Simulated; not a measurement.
```cif
data_vsi2
_symmetry_space_group_name_H-M 'P6_222'
_symmetry_Int_Tables_number 180
_cell_length_a 4.5348
_cell_length_b 4.5348
_cell_length_c 6.3189
_cell_angle_alpha 90.000
_cell_angle_beta 90.000
_cell_angle_gamma 120.000
_cell_volume 112.54
loop_
_atom_site_label
_atom_site_type_symbol
_atom_site_symmetry_multiplicity
_atom_site_Wyckoff_symbol
_atom_site_fract_x
_atom_site_fract_y
_atom_site_fract_z
_atom_site_occupancy
V1 V 3 d 0.50000 0.00000 0.50000 1
Si1 Si 6 j 0.32499 0.16249 0.16667 1
_calc_subject 'VSi2: unfolded bands'
_calc_method 'DFT, PBE, plane-wave PAW, default files, scalar-relativistic (and 1 further level or step)'
_calc_program 'unnamed code'
_calc_settings_of_one_run 'cutoff 420 eV, 12×12×6 k-mesh, Fermi-Dirac occupations, smearing width 0.05 eV, collinear spin, photon energies (21.2, 150, 1486.7, 8047.8, 9251.7) eV, gaussian fwhm 0.2 eV, lorentzian fwhm at zero 0.1 eV, sample temperature 77 K, light linear, analyser angle 54.7 deg from the beam (unpolarised) or the polarisation (linear), emission gaussian fwhm 0.2 eV, DOS k mesh 12×12×8, DOS method tetrahedron, spectral half width 0.1 eV, supercell matrix ([1, -1, 0], [1, 2, 0], [0, 0, 1]), paw, starting moments 2 2 2 0 0 0 0 0 0 μB'
_calc_cost '2 runs, 80 s in all on 4 threads of Intel Xeon Platinum 8488C (Sapphire Rapids), shared host (the runs of this entry)'
_calc_notes 'The program’s warnings: seeded moment not kept.'
_calc_least_gap_of_the_main_run_on_its_meshes_and_path 'under 0.05 eV or none'
_calc_weight_of_the_stored_levels_near_the_edges_6_ev_each_way_at_most_held_by_levels_of_under_half_a_state '67 %, in 26.9 levels a point'
_calc_strongest_listed_peak_within_13_ev_of_the_zero_at_1486p7_ev '1.8 eV binding, mostly V 3d'
_calc_strongest_listed_peak_within_13_ev_of_the_zero_at_21p2_ev '1.8 eV binding, mostly V 3d'
_calc_v_3d_centre_of_the_filled_part '-2.37 eV (4.3 states an atom)'
```

[Logs are printed without paths, hosts, clocks, repeated set-up lines and the standing remarks that a program may print on its own settings, such as how far it seeks lower states.]

[Hosts, paths, dates, database ids (printed as entryN), source tags and the programs' standing remarks are cut or masked in the printed files.]

[Maps of the electrostatic potential energy from the program leave out the sawtooth potential of an applied field or a dipole correction, so their vacuum need not be flat; work functions include it.]
